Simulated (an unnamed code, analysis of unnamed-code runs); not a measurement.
# The complex V_B-V_N in BN (P6_3/mmc) at charge 0, part 2 of 2

Wanted: the geometry of V_B-V_N at charge 0 in BN (P6_3/mmc), and the states that it brings. We take a cell of 128 host atoms with 1 B and 1 N taken out.

unnamed code; plane-wave PAW DFT, PBEsol; relaxation and single points of a defect supercell.

So far: Starting point; Relaxation, PBEsol.

## (3) Single point

Level of this step: plane-wave PAW DFT, PBEsol; single point of a neutral defect supercell on the structure relaxed with PBEsol (unnamed code).

This run also reports how far each state near the gap is spread.

File q0.point/input.yaml:

```yaml
crystal:
  checkpoint: "../q0.relax_smeared.run"
  host: checkpoint
basis:
  ecutwfc: 420
  xc_grid: 2
hamiltonian:
  xc: pbesol
kpoints:
  mp_grid: { grid: [1, 1, 1] }
scf:
  occupations: { method: fermi_dirac, width: 0.01 }
  max_iter: 100
output:
  forces: true
  eigenvalues: true
  charged_corrections:
    epsilon: [4.79, 4.79, 2.73]
    static_epsilon: [6.56, 6.56, 3.17]
    defect_position: [0.375, 0.5, 0.375]
  eigenstates: { localisation: true }
  populations: true
  band_densities: [{ bands: [v1, v1] }, { bands: [c1, c1] }]
  write_density: true
  write_potential: true
  volumetric_format: npy
  elf: true
checkpoint:
  read: "../q0.relax_smeared.run"
  write: "../q0.point.run"
  compress: false
  write_wavefunctions: false
  write_every: 100000
```

Launch:

```bash
$ dft run input.yaml --threads 4 --pin off --max-ram 14131MiB --backend cpu --events-out ev --progress --plain --runs-dir out
```

Numbers of over 12 decimals in the logs are rounded to 6 here.

What it wrote:

```text
[...]
crystal.checkpoint: the structure is that of <dir>, a `relax` run, at its step 9: its result, under pbesol at a charge of 0 e; 126 atoms read, 0 with a starting moment; crystal.structure_sha256 for this input is
[...]
Crystal: 126 atoms, lattice volume = 1157.414 Å³
Basis set: ecut = 420 eV, 22641 PW (Γ), exchange–correlation on 144×144×180 points (8 copies of the dense FFT grid, shifted against one another)
Bands: 378, of which v1, the nominal top of the filled ones, is band 252 counted from 1 (251 counted from 0)
Symmetry: 1 space group operations
[...]
k-points: 1
[...]
SCF iter   1: F=—  HF=-33617.613841 eV  |F-HF|=—  |Δ(HF+E_count)|=         —  Δρ=1.30e-6  dr2=2.45e-8  ethr=1.53e-11  ⟨swp⟩=4.0  Hψ=873  notcnv=0
[...]
SCF iter   2: F=-33617.613841 eV  HF=-33617.613841 eV  |F-HF|=2.58e-8  |Δ(HF+E_count)|=   1.15e-9  Δρ=1.40e-6  dr2=3.05e-8  ethr=4.85e-12  ⟨swp⟩=7.0  Hψ=1755  notcnv=0
SCF 1 converged in 2 iterations: F = -33617.613841 eV  dr2 = 3.05e-8
[...]
SCF converged after 2 iterations
Free energy (F): -33617.613841 eV
[...]
Internal energy: -33617.613841 eV  (E = F + TS)
E sigma→0 (E₀):  -33617.613841 eV
Fermi energy:    4.559425 eV
[...]
--- Forces (eV/Å), atoms counted from 1 ---
  atom   1  B      0.00066249    -0.00056474     0.00069750
  atom   2  B      0.00011649     0.00307627    -0.00022263
  [... 1 atom left out ...]
  atom   4  N     -0.00425016     0.00015209    -0.00024203
  [... 5 atoms left out ...]
  atom  10  B     -0.00080839     0.00075601     0.00002560
  [... 1 atom left out ...]
  atom  12  N     -0.00240956    -0.00243833    -0.00042006
  [... 5 atoms left out ...]
  atom  18  B      0.00029727     0.00184579     0.00027938
  [... 17 atoms left out ...]
  atom  36  N      0.00245782     0.00092254     0.00020962
  [... 5 atoms left out ...]
  atom  42  B      0.00280008     0.00192740     0.00024415
  [... 7 atoms left out ...]
  atom  50  N     -0.00122144    -0.00490100     0.00055894
  [... 23 atoms left out ...]
  atom  74  N      0.00200067    -0.00284933     0.00008005
  [... 5 atoms left out ...]
  atom  80  B     -0.00148508     0.00264956     0.00023039
  [... 1 atom left out ...]
  atom  82  N      0.00114764    -0.00288568    -0.00074031
  [... 44 atoms left out ...]
  max |Σ_I F_I| component: 1.78e-4 eV/Å
--- Band table (eV) ---
[...]
--- Löwdin populations: 126 sites ---
  site symbol       q [e]
     0      B      2.6211
     1      B      2.6028
  [... 1 atom left out ...]
     3      N      5.3104
  [... 5 atoms left out ...]
     9      B      2.7677
  [... 1 atom left out ...]
    11      N      5.3177
  [... 5 atoms left out ...]
    17      B      2.6357
  [... 17 atoms left out ...]
    35      N      5.3104
  [... 5 atoms left out ...]
    41      B      2.7677
  [... 7 atoms left out ...]
    49      N      5.1946
  [... 23 atoms left out ...]
    73      N      5.3177
  [... 5 atoms left out ...]
    79      B      2.6357
  [... 1 atom left out ...]
    81      N      5.1947
  [... 44 atoms left out ...]
  spilling = 0.007021 (of n_electrons = 504.000000)
--- Band densities, each state counted as filled ---
  window                                       electrons  max residual (eV)  cut levels
  bands: [v1, v1]                               2.000000             1.7e-9           0
  bands: [c1, c1]                               2.000000             9.7e-5           0
```

It took 12 s on 4 threads of Arm Neoverse V2, shared host; peak memory 1.5 GiB.

States next to the filling edge at the first k-point, on the run's own zero (eigenstates.tsv). The participation number counts the atoms that a state is spread over, of 126; bands count from 0.

| spin | band | energy (eV) | occupation | participation | largest share on | share |
| --- | --- | --- | --- | --- | --- | --- |
| both | 246 | 3.995 | 2.00 | 30.4 | N8 | 0.07 |
| both | 247 | 3.996 | 2.00 | 32.4 | N32 | 0.07 |
| both | 248 | 4.005 | 2.00 | 34.4 | N118 | 0.06 |
| both | 249 | 4.040 | 2.00 | 42.2 | N106 | 0.05 |
| both | 250 | 4.088 | 2.00 | 26.6 | N50 | 0.10 |
| both | 251 | 4.170 | 2.00 | 20.2 | N82 | 0.11 |
| both | 252 | 4.949 | 0.00 | 3.9 | N50 | 0.35 |
| both | 253 | 7.965 | 0.00 | 8.4 | B10 | 0.23 |
| both | 254 | 8.665 | 0.00 | 56.5 | B64 | 0.05 |
| both | 255 | 8.672 | 0.00 | 62.5 | B72 | 0.04 |
| both | 256 | 8.796 | 0.00 | 59.5 | B38 | 0.04 |

Under PBEsol at the zone centre alone, the highest filled state is spread over 20 of 126 atoms, and the lowest empty one, 0.78 eV above it, is spread over 4 of 126 atoms.

Löwdin populations of the atoms near the centre, and their excess over far atoms of the same element, which can also hold differences between inequivalent host sites (the log counts sites from 0):

| atom | distance from the centre (Å) | electrons | excess |
| --- | --- | --- | --- |
| B42 | 1.82 | 2.768 | 0.147 |
| B10 | 1.82 | 2.768 | 0.147 |
| N82 | 1.94 | 5.195 | -0.130 |
| N50 | 1.94 | 5.195 | -0.130 |
| N74 | 2.45 | 5.318 | -0.007 |
| B80 | 2.45 | 2.636 | 0.015 |
| N12 | 2.45 | 5.318 | -0.007 |
| B18 | 2.45 | 2.636 | 0.015 |

Smooth density of the highest filled band in the bc plane at fractional x = 0.375, through the centre, with atoms of B and N within 0.45 Å of it.

Ten steps, logarithmic in the rise over the least value, from '0' (0.00 Å⁻³) to '9' (0.15 Å⁻³), each cell a mean:
```
0000000000000000000100000000
0000000000011000123431000110
0000000000011000113430000010
0000000000011000124431000111
0000000000000000112321000000
0000000000000000000000000000
0000000111100023321000000000
0110001344310246653100121000
0110000244310146642100221000
0110001355310147753200121000
0000001233210135542100111000
0000000000000011100011000000
0000000000000000023443100111
1000000012100000247885201343
0000000011100000037984100232
1000000012100000148995201343
1000000011100000146765201232
0000000000000000012332100000
0000000111100012210000000000
0110001344310246653100121000
0010000244200136642100111000
0110001355310147753100221000
0000001233210135543100111000
0000000000000011110000000000
```
Columns run along b (10.0 Å), rows up along c (13.3 Å). Atoms in or near the plane, at fractional coordinates: B at (0.17, 0.13), B at (0.08, 0.38), N at (0.08, 0.13), N at (0.16, 0.38), B at (0.17, 0.62), B at (0.08, 0.88), N at (0.08, 0.62), N at (0.17, 0.88), B at (0.42, 0.13), B at (0.33, 0.38), N at (0.33, 0.13), B at (0.42, 0.62), B at (0.33, 0.88), N at (0.33, 0.62) and more.

Smooth density of the lowest empty band in the bc plane at fractional x = 0.375, through the centre, with atoms of B and N within 0.45 Å of it.

Ten steps, logarithmic in the rise over the least value, from '0' (0.00 × 1e-1 Å⁻³) to '9' (9.48 × 1e-1 Å⁻³), each cell a mean:
```
0000000000000000000000000000
0000000000000000000000000000
0000000000000000000000000000
0000000000000000000000000000
0000000000000000000000000000
0000000000000000000000000000
0000000000000000000000000000
0000000000000000000000000000
0000000000000000000000000000
0000000000000000000000000000
0000000000000000000000000000
0000000000000000000000000000
0000000000000000001000000000
0000000000000000145411100100
1100110000000000379944302430
1100000000000000368833202320
0000000000000000123300000000
0000000000000000000000000000
0000000000000000000000000000
0000000000000000000000000000
0000000000000000000000000000
0000000000000000000000000000
0000000000000000000000000000
0000000000000000000000000000
```
Columns run along b (10.0 Å), rows up along c (13.3 Å). Atoms in or near the plane, at fractional coordinates: B at (0.17, 0.13), B at (0.08, 0.38), N at (0.08, 0.13), N at (0.16, 0.38), B at (0.17, 0.62), B at (0.08, 0.88), N at (0.08, 0.62), N at (0.17, 0.88), B at (0.42, 0.13), B at (0.33, 0.38), N at (0.33, 0.13), B at (0.42, 0.62), B at (0.33, 0.88), N at (0.33, 0.62) and more.

Electrostatic potential energy in the bc plane at fractional x = 0.375, through the centre, with atoms of B and N within 0.45 Å of it. With pseudopotentials it is smooth inside the atoms' cores, unlike the true potential.

Ten even steps from '_' (-41 eV) to '@' (11 eV), each cell a mean:
```
@@@@@@@@@@@@@@@@@@@@@@@@@@@@@@@@@@@@@@@@@@@@@@@@@@@@@@@@
%%####%%%%##%%%%####%%%%##%%%%####%%%%##%%%%####%%%%##%%
++....++--__--++....++--..--++....++--..--++....++--..--
**----**++--++**----**++--++**----**++--++**----**++--++
@@%%%%@@@@@@@@@@%%%%@@@@@@@@@@%%%%@@@@@@@@@@%%%%@@@@@@@@
@@@@@@@@@@@@@@@@@@@@@@@@@@@@@@@@@@@@@@@@@@@@@@@@@@@@@@@@
@@@@@@@@@@@@@@@@@@@@@@@@@@@@@@@@@@@@@@@@@@@@@@@@@@@@@@@@
%%%%%%%%%%##%%%%%%%%%%%%##%%%%%%%%%%%%##%%%%%%%%%%%%##%%
++....++--..--++....++--..--++....++--..--++....++--..--
**----**++::++**----**++::==**----**==::==**----**++::==
@@@@@@@@%%%%%%@@@@@@@@%%%%%%@@@@@@@@%%%%%%@@@@@@@@%%%%%%
@@@@@@@@@@@@@@@@@@@@@@@@@@@@@@@@@@@@@@@@@@@@@@@@@@@@@@@@
@@@@@@@@@@@@@@@@@@@@@@@@@@@@@@@@@@@@@@@@@@@@@@@@@@@@@@@@
%%####%%%%%%%%%%##**%%@@@@@@@@@@@@@@%%##%%%%%%##%%%%%%%%
++....==--..====____--%%@@@@@@@@@@%%::__..++--::++--__::
**----**++--****::..==%%@@@@@@@@@@%%==::--**++==**++--++
@@%%%%@@@@@@@@@@%%%%%%@@@@@@@@@@@@@@@@@@@@@@%%%%@@@@@@@@
@@@@@@@@@@@@@@@@@@@@@@@@@@@@@@@@@@@@@@@@@@@@@@@@@@@@@@@@
@@@@@@@@@@@@@@@@@@@@@@@@@@@@@@@@@@@@@@@@@@@@@@@@@@@@@@@@
%%%%%%%%%%##%%%%%%%%%%%%##%%%%%%%%%%######%%%%%%%%%%####
++....==--__--++....==--__--++....++--__--++....==--__--
**====**++--++**====**++--++**==--**++--++**====**++--++
@@@@@@@@@@%%%%@@@@@@@@@@%%@@@@@@@@@@@@%%@@@@@@@@@@@@%%%%
@@@@@@@@@@@@@@@@@@@@@@@@@@@@@@@@@@@@@@@@@@@@@@@@@@@@@@@@
```
Columns run along b (10.0 Å; values clipped at the 3rd and 97th percentile), rows up along c (13.3 Å). Atoms in or near the plane, at fractional coordinates: B at (0.17, 0.13), B at (0.08, 0.38), N at (0.08, 0.13), N at (0.16, 0.38), B at (0.17, 0.62), B at (0.08, 0.88), N at (0.08, 0.62), N at (0.17, 0.88), B at (0.42, 0.13), B at (0.33, 0.38), N at (0.33, 0.13), B at (0.42, 0.62), B at (0.33, 0.88), N at (0.33, 0.62) and more.

## (4) A variation

The first relaxation is repeated from undisplaced atoms, with a change in its input.

File q0.try0/input.yaml:

```yaml
crystal:
  lattice:
    - [2.504, 0.0, 0.0]
    - [-1.252, 2.168528, 0.0]
    - [0.0, 0.0, 6.661]
  atoms:
    - { symbol: B, position: [0.33333333, 0.66666667, 0.25] }
    - { symbol: B, position: [0.66666667, 0.33333333, 0.75] }
    - { symbol: "N", position: [0.66666667, 0.33333333, 0.25] }
    - { symbol: "N", position: [0.33333333, 0.66666667, 0.75] }
  supercell: [4, 4, 2]
  defects: [{ vacancy: 49 }, { vacancy: 43 }]
basis:
  ecutwfc: 420
  xc_grid: 2
hamiltonian:
  xc: pbesol
kpoints:
  mp_grid: { grid: [1, 1, 1] }
scf:
  occupations: { method: fermi_dirac, width: 0.01 }
  max_iter: 100
output:
  forces: true
  charged_corrections:
    epsilon: [4.79, 4.79, 2.73]
    static_epsilon: [6.56, 6.56, 3.17]
    defect_position: [0.375, 0.5, 0.375]
relax:
  f_tol: 0.01
  max_steps: 40
  escape_saddle: false
```

What it wrote:

```text
[...]
Crystal: 126 atoms, lattice volume = 1157.414 Å³
Basis set: ecut = 420 eV, 22641 PW (Γ), exchange–correlation on 144×144×180 points (8 copies of the dense FFT grid, shifted against one another)
Bands: 378, of which v1, the nominal top of the filled ones, is band 252 counted from 1 (251 counted from 0)
Symmetry: 4 space group operations
[...]
k-points: 1
[...]
SCF iter   1: F=—  HF=-33617.415678 eV  |F-HF|=—  |Δ(HF+E_count)|=         —  Δρ=1.37e-2  dr2=3.06e0  ethr=1.77e-3  ⟨swp⟩=7.0  Hψ=1896  notcnv=0  defer=7
[...]
SCF iter  14: F=-33616.671395 eV  HF=-33616.671396 eV  |F-HF|=8.21e-7  |Δ(HF+E_count)|=   2.09e-7  Δρ=6.35e-6  dr2=9.57e-7  ethr=4.96e-10  ⟨swp⟩=2.0  Hψ=796  notcnv=0
SCF 1 converged in 14 iterations: F = -33616.671395 eV  dr2 = 9.57e-7
[...]
relax step   1: F+E_penalty+E_count = -33616.67139509 eV  Δ(F+E_penalty+E_count) = +0.000e0 eV  max|allowed force component| = 2.014e0 eV/Å  Δτ_max = 0.0000 Å  (14 SCF iters, dr2 threshold 2.50e-6 eV, accepted)
[...]
relax step   2: F+E_penalty+E_count = -33617.19594419 eV  Δ(F+E_penalty+E_count) = -5.245e-1 eV  max|allowed force component| = 1.167e0 eV/Å  Δτ_max = 0.0719 Å  (15 SCF iters, dr2 threshold 1.00e-4 eV, accepted)
[...]
relax step   5: F+E_penalty+E_count = -33617.61130445 eV  Δ(F+E_penalty+E_count) = -1.355e-2 eV  max|allowed force component| = 8.626e-2 eV/Å  Δτ_max = 0.0496 Å  (6 SCF iters, dr2 threshold 5.17e-5 eV, accepted)
[...]
relax step   8: F+E_penalty+E_count = -33617.61385290 eV  Δ(F+E_penalty+E_count) = -5.624e-5 eV  max|allowed force component| = 5.108e-3 eV/Å  Δτ_max = 0.0016 Å  (6 SCF iters, accepted)
NSCF: frozen V_eff on 1 k-points
[...]
SCF converged after 6 iterations
Free energy (F): -33617.613853 eV
[...]
Internal energy: -33617.613853 eV  (E = F + TS)
E sigma→0 (E₀):  -33617.613853 eV
Fermi energy:    4.558740 eV
[...]
--- Forces (eV/Å), atoms counted from 1 ---
  atom   1  B      0.00008674     0.00013067    -0.00000066
  atom   2  B      0.00000000    -0.00043634     0.00000000
  [... 7 atoms left out ...]
  atom  10  B      0.00044387    -0.00510809     0.00000000
  [... 1 atom left out ...]
  atom  12  N      0.00014231     0.00313477     0.00000000
  [... 5 atoms left out ...]
  atom  18  B      0.00178846    -0.00049910     0.00000000
  [... 17 atoms left out ...]
  atom  36  N      0.00003727     0.00180509     0.00000000
  [... 5 atoms left out ...]
  atom  42  B     -0.00044387    -0.00510809     0.00000000
  [... 7 atoms left out ...]
  atom  50  N     -0.00092181    -0.00106598     0.00000000
  [... 5 atoms left out ...]
  atom  56  B     -0.00117414    -0.00264243     0.00000000
  [... 17 atoms left out ...]
  atom  74  N     -0.00014231     0.00313477     0.00000000
  [... 5 atoms left out ...]
  atom  80  B     -0.00178846    -0.00049910     0.00000000
  [... 1 atom left out ...]
  atom  82  N      0.00092181    -0.00106598     0.00000000
[...]
max |Σ_I F_I| component: 4.73e-5 eV/Å
--- Band table (eV) ---
[...]
--- Relaxed structure (8 steps of the walk, 8 accepted, 0 SCFs on fresh bases) ---
  F+E_penalty+E_count = -33617.61385290 eV   max|allowed force component| = 5.108e-3 eV/Å
  atoms:
    - { symbol: B, position: [0.083344, 0.166687, 0.126033] }
    - { symbol: B, position: [0.161749, 0.073498, 0.375000] }
[...]
- { symbol: B, position: [0.185560, 0.326845, 0.375000] }
    [... 1 atom left out ...]
    - { symbol: N, position: [0.099288, 0.414070, 0.375000] }
[...]
- { symbol: B, position: [0.180895, 0.580088, 0.375000] }
[...]
- { symbol: N, position: [0.327798, 0.162105, 0.375000] }
[...]
- { symbol: B, position: [0.391285, 0.326845, 0.375000] }
[...]
- { symbol: N, position: [0.346682, 0.678166, 0.375000] }
    [... 5 atoms left out ...]
    - { symbol: B, position: [0.424679, 0.839839, 0.375000] }
    [... 17 atoms left out ...]
    - { symbol: N, position: [0.564782, 0.414070, 0.375000] }
    [... 5 atoms left out ...]
    - { symbol: B, position: [0.649192, 0.580088, 0.375000] }
    [... 1 atom left out ...]
    - { symbol: N, position: [0.581484, 0.678166, 0.375000] }
    [... 44 atoms left out ...]
```

Elapsed: 79 s, on 4 threads; peak memory 1.5 GiB; 4.9 min of CPU time.

The change under test: symmetric start. Keys that steer the run, such as step limits, occupations and the start, can differ too, as the input shows.

Step by step:

| step | energy less that of the first step (eV) | largest force component (eV/Å) |
| --- | --- | --- |
| 1 | 0.0000 | 2.0137 |
| 2 | -0.5245 | 1.1670 |
| 3 | -0.8593 | 0.8948 |
| 4 | -0.9264 | 0.4512 |
| 5 | -0.9399 | 0.0863 |
| 6 | -0.9417 | 0.0570 |
| 7 | -0.9424 | 0.0208 |
| 8 | -0.9425 | 0.0051 |

The run keeps the 4 symmetry operations that it works with, so distortions that break them were not tested.

The atoms that moved most (Å):

| atom | dx | dy | dz | length |
| --- | --- | --- | --- | --- |
| B42 | -0.222 | -0.056 | 0.000 | 0.229 |
| B10 | 0.222 | -0.056 | 0.000 | 0.229 |
| N12 | 0.173 | -0.023 | 0.000 | 0.174 |
| N74 | -0.173 | -0.023 | 0.000 | 0.174 |
| B80 | -0.159 | -0.028 | 0.000 | 0.161 |
| B18 | 0.159 | -0.028 | 0.000 | 0.161 |
| N50 | 0.076 | 0.100 | 0.000 | 0.125 |
| N82 | -0.076 | 0.100 | 0.000 | 0.125 |

With the change (symmetric start) the relaxation ends 0.000 eV below the first, level with it.

From the caveats of place-levels on the PBEsol run of this state at the zone centre alone, each cut to its opening words:

- charge 0: its only k-point is the zone centre, where a defect's energies can be off by tenths of an eV or more

The relaxation ends 7.5 meV an atom lower, with a largest force component of 0.0051 eV/Å.

## (5) Results

```
charge                                                                 : 0
total moment                                                           : none, the run has no spin polarisation
energy gained in the first finished relaxation of this state as set up : 6.20 eV, from the randomly displaced start
largest displacement from the ideal sites                              : 0.23 Å
atoms nearest to the centre                                            : B 1.82, B 1.82, N 1.94, N 1.94, N 2.45, B 2.45, N 2.45, B 2.45 Å
highest filled state at the first k-point                              : spread over 20 of 126 atoms
lowest empty state at the first k-point                                : 0.78 eV above it, spread over 4 of 126 atoms
```

At charge 0 the cell relaxes by 6.20 eV from its start (a figure that depends in part on that start) in its first finished relaxation; after the last one (PBEsol) atoms stand up to 0.23 Å from the ideal sites; at the first k-point the highest filled state is spread over 20 of 126 atoms and the lowest empty one lies 0.78 eV above it. place-levels (PBEsol) holds charge 0 at 0 μB (lowest) and 2 μB (0.37 eV over the lowest). The energy fell by 6.197 eV from the randomly displaced start; against the sites as typed, B10 ends farthest off, by 0.23 Å, once the mean shift is taken out. With the change (symmetric start) the relaxation ends 0.000 eV below the first, level with it. Keep in mind: sampling at the zone centre alone can move energies of charged and open-shell states by tenths of an eV or more in cells of this size; PBEsol makes the gap too small and tends to spread out bound carriers.

[Logs are printed without paths, hosts, clocks, repeated set-up lines and the standing remarks that a program may print on its own settings, such as how far it seeks lower states.]

[Hosts, paths, dates, database ids (printed as entryN), source tags and the programs' standing remarks are cut or masked in the printed files.]

[A defect's name tells the site on which it was built; relaxed atoms can leave that site.]

[For some hosts the program warned that the k-mesh of the response run may be too coarse for force constants and the static dielectric constant; such warnings are not shown here.]
